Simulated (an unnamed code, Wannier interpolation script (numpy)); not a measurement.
# In: Hall response at cheaper and tighter settings, part 2 of 2

Cheaper and tighter settings are run for In. Which results move, and what do they cost?

unnamed code; PBE, plane waves, spinors with spin–orbit coupling; Wannier interpolation.

So far. Step 8 (The state with spin–orbit coupling, the unnamed code): Against the run before, the free energy moves by -13 meV an atom.

### 9. The Wannier set

Level of this step: PBE plane-wave DFT on spinors with spin-orbit coupling, PAW potentials; Wannier functions; PAW set soft_1 (unnamed code).

The Wannier step is made anew for this run.

Trial orbitals: In 5s and In 5p (8 spinor functions). The windows are counted from the Fermi energy of the run before: outer to 15.9 eV above it, frozen to 1.4 eV.

Input file input.yaml:

```yaml
crystal:
  lattice:
    - [-1.62547, 1.62547, 2.4737]
    - [1.62547, -1.62547, 2.4737]
    - [1.62547, 1.62547, -2.4737]
  atoms:
    - { symbol: In, position: [0.0, 0.0, 0.0] }
kpoints:
  mp_grid: { grid: [11, 11, 11] }
scf:
  occupations: { method: fermi_dirac, width: 0.05 }
  n_extra_bands: 7
  max_iter: 120
  lower_state_search: "off"
hamiltonian:
  xc: pbe
  pseudopotentials: { kind: paw_fr, paw: { folder: soft_1 } }
magnetization:
  noncollinear: true
  spin_orbit: true
checkpoint:
  read: ck
output:
  wannier:
    kmesh: [7, 7, 7]
    projections: [{ species: In, l: s, shell: 5 }, { species: In, l: p, shell: 5 }]
    seedname: w
    disentanglement:
      window: [0.65, 26.3]
      frozen_window: [0.65, 11.74]
      conv_tol: 1.0e-07
      mix: 0.5
    minimise: true
    stability_check: false
    conv_tol: 1.0e-05
    max_iter: 1500
    write_tb: true
```

Run with:

```bash
$ dft run input.yaml --threads 4 --pin off --max-ram 9216MiB --backend cpu --events-out ev --progress --plain --runs-dir out
```

Numbers of over 12 decimals in the logs are rounded to 6 here.

Log:

```text
[...]
Crystal: 1 atoms, lattice volume = 26.144 Å³
Basis set: ecut = 420 eV, 533 PW (Γ)
Bands: 20, of which v1, the nominal top of the filled ones, is band 13 counted from 1 (12 counted from 0)
Symmetry: 16 space group operations + 16 with time reversal
[...]
k-points: 126 of 1331
Projection manifold: j_resolved (fully-relativistic pseudo-atomic orbitals)
[...]
k-point 2: bands = [... 9 lower, -3.8013, 1.8192, 1.8192, 17.2991, 17.2991, 17.8739, 17.8739, 18.5084, ... 3 higher]
  k-point 125: bands = [... 9 lower, -3.5998, 7.5084, 7.5084, 7.8141, 7.8141, 13.7076, 13.7076, 15.2369, ... 3 higher]
Wannier search: line search 1 of at most 1500: gauge-dependent spread (as the search counts it) 7.6565221 Å², largest recent change 2.2e0 Å² against conv_tol 1.0e-5 Å², 0 stops escaped
[key lines of the parts left out:]
SCF converged after 3 iterations
Magnetization: |M| = 0.0000 μB,  M = (+0.0000, +0.0000, +0.0000) μB
Free energy (F): -5599.823074 eV
Fermi energy:    10.372920 eV
```

Wall time 17 s (4 threads of Arm Neoverse N1, shared host); peak memory 0.55 GiB.

This step gave:

| Quantity | Value |
| --- | --- |
| gauge-invariant spread | 13.51 Å² |
| total spread | 20.89 Å² |
| line searches of the spread | 16 |
| subspace iterations | 47 |

The run warns that some states missed the solver's threshold; the test on the path below shows whether that reached the model.

### 10. Sums over the zone

The script again builds its own model from the overlaps and sums it.

Input file berry.in:

```
seed = w
model = projections
fermi_energy = 10.37292
temperature = 300
threads = 4
electrons = 3
meshes = 35 35 35  84 84 84  119 119 119
reduce_mesh = true
outer_window = 0.65 25.60
frozen_window = 0.65 12.64
subspace_iterations = 15
spread_steps = 150
start = atomic
broadening = 0.2
bands_file = bands.tsv
path = 0 0 0  -0 0 0.5  0.25 0.25 0.25  0 0.5 -0  0 0 0  0.5 0.5 -0.5
check_window = 1.5
```

Run with:

```bash
$ python berry.py berry.in
```

Log:

```text
Wannier interpolation of Berry-phase quantities

 bands 28, functions 8, k-points 343 (7 7 7), neighbours 10
 states in the outer window: 10 to 16; frozen: 2 to 6
 subspace: Omega_I = 14.2040 A^2 after 15 iterations; least singular value of the projections 2.90e-01; spread descent 15 steps; share on the trial orbitals 0.9930
 total spread 21.6822 A^2
   n      centre (A)                     spread (A^2)
   1    0.0000    0.0000    0.0000     2.0264
   2    0.0000    0.0000    0.0000     2.0264
   3    0.0000    0.0000    0.0000     2.9935
   4    0.0000    0.0000    0.0000     2.9935
   5    0.0000    0.0000    0.0000     2.9106
   6    0.0000    0.0000    0.0000     2.9106
[...]
sums are averaged over 32 operations of the point group (16 with time reversal)
 Fermi level of the model for 3 electrons at 300 K: 10.3337 eV (-39 meV from the typed one)

 bands on the path within 1.5 eV of the Fermi level: miss against the run's own, r.m.s. 38.7 meV, largest 111 meV (164 levels)
 model ready after 6 s

 anomalous Hall conductivity at the Fermi level (S/cm)
   mesh            T = 0: yz          zx          xy    |  T: yz          zx          xy       seconds   points summed
   35   35   35          0.0         0.0         0.0  |         0.0         0.0         0.0       2.4     42875
   84   84   84          0.0         0.0         0.0  |         0.0         0.0         0.0       3.2     55909
  119  119  119          0.0         0.0         0.0  |         0.0         0.0         0.0       7.5    138915
 mesh 35 35 35: spin Hall z:xy x:yz y:zx     -54.1    -174.1    -169.2; orbital     803.4    2040.7     923.2; Nernst   0.000   0.000   0.000
 mesh 84 84 84: spin Hall z:xy x:yz y:zx     -61.7    -176.1    -171.5; orbital     788.3    2063.1     910.8; Nernst   0.000   0.000   0.000
 mesh 119 119 119: spin Hall z:xy x:yz y:zx     -61.4    -175.9    -171.3; orbital     788.4    2062.7     910.5; Nernst   0.000   0.000   0.000
 largest part removed by the averaging on the shifted mesh 35 35 35 (noise of model and mesh): ahc 0, shc 3, ohc 16

 at the Fermi level, T = 300 K: states below 3.000, density of states 0.406 /eV a cell
[...]
plasma energies xx yy zz (eV):   10.318   10.318   10.454
[...]
spin Hall conductivity ((hbar/e) S/cm); rows current, columns field
   x         0.0        0.0        0.0
             0.0        0.0     -175.9
             0.0      171.3        0.0
   y         0.0        0.0      175.9
             0.0        0.0        0.0
          -171.3        0.0        0.0
   z         0.0      -61.4        0.0
            61.4        0.0        0.0
             0.0        0.0        0.0
 orbital (atom-centred) Hall conductivity ((hbar/e) S/cm); rows current, columns field
   x         0.0        0.0        0.0
             0.0        0.0     2062.7
             0.0     -910.5        0.0
   y         0.0        0.0    -2062.7
             0.0        0.0        0.0
           910.5        0.0        0.0
   z         0.0      788.4        0.0
          -788.4        0.0        0.0
             0.0        0.0        0.0
[...]
done after 19 s
```

Wall time 19 s (4 threads); peak memory 0.25 GiB; 62 s of CPU time.

Counting electrons on the dense mesh moves the Fermi energy by -39 meV from the typed one; the mesh and smearing of the self-consistent run and the miss of the model all enter. All sums of the script use the moved value.

The model follows the run's bands within 1.5 eV of the Fermi energy to 39 meV r.m.s. and 111 meV at worst, inside the 50 and 400 meV that were set as limits.

On the meshes from coarse to fine the spin Hall component z:xy at 300 K reads -54, -62 and -61 (hbar/e) S/cm. The last step changes it by under 1 %.

### 11. The runs together

```
                                run  spin Hall conductivity ((hbar/e) S/cm)  miss along the path near the Fermi energy, r.m.s. (eV)  core-minutes
   420 eV, SCF 9×9×9, Wannier 6×6×6                                    -124                                                  0.0238           2.3
420 eV, SCF 11×11×11, Wannier 7×7×7                                     -61                                                  0.0387           2.9
```

The runs together, line y:zx. Table of spin Hall conductivity, y:zx by shift of the Fermi energy, zero at the neutral filling; values in (hbar/e) S/cm:

```
shift of the Fermi energy (eV)  420 eV, SCF 9×9×9, Wannier 6×6×6  420 eV, SCF 11×11×11, Wannier 7×7×7
                         -1.50                              -7.6                                -12.5
                         -1.40                             -19.8                                -38.5
                         -1.30                               -24                                -28.5
                         -1.20                             -31.5                                -32.9
                         -1.10                             -45.5                                -43.1
                         -1.00                             -71.7                                -60.6
                         -0.90                              -120                                -89.6
                         -0.80                              -189                                 -134
                         -0.65                              -265                                 -220
                         -0.55                              -270                                 -251
                         -0.45                              -272                                 -261
                         -0.35                              -281                                 -268
                         -0.25                              -294                                 -260
                         -0.15                              -282                                 -228
                         -0.05                              -255                                 -190
                          0.00                              -239                                 -171
                          0.05                              -219                                 -153
                          0.15                              -171                                 -123
                          0.25                              -136                                 -102
                          0.35                              -113                                -85.1
                          0.45                             -98.1                                -73.6
                          0.55                               -88                                  -66
                          0.65                             -80.8                                -60.8
                          0.80                             -73.6                                -55.2
                          0.90                             -70.1                                -51.6
                          1.00                             -67.6                                -47.5
                          1.10                             -65.5                                -42.7
                          1.20                             -63.9                                -37.4
                          1.30                             -62.7                                  -32
                          1.40                             -61.7                                -26.7
                          1.50                             -60.9                                -22.3
```

### 12. Summary of results

- spin Hall conductivity z:xy, 420 eV, SCF 9×9×9, Wannier 6×6×6: -124 (hbar/e) S/cm
- spin Hall conductivity z:xy, 420 eV, SCF 11×11×11, Wannier 7×7×7: -61 (hbar/e) S/cm

What this shows: Runs whose values don't stand are left out. From the first to the last of the runs compared the spin Hall conductivity goes from -124 to -61 (hbar/e) S/cm, at 1.3 times the cost; the last two still differ by 63, so even the tightest is not shown to be converged. Some of the Wannier steps also ran the program's own minimisation, which adds to their cost and isn't used in the sums. Only the intrinsic part is computed; wherever there are carriers, scattering adds side-jump and skew parts of either sign.

[Logs and program files are shortened in this print: banners, set-up blocks, solver, clock and traceback lines can be left out without a mark of their own.]

[Logs are printed without paths, hosts, clocks, repeated set-up lines and the standing remarks that a program may print on its own settings, such as how far it seeks lower states.]

[Hosts, paths, dates, database ids (printed as entryN), source tags and the programs' standing remarks are cut or masked in the printed files.]

[Where a cell is said to come from a database of computed structures, the database is the Materials Project.]

[Lattice constants of own cells that a recipe calls measured were typed without a cited source.]
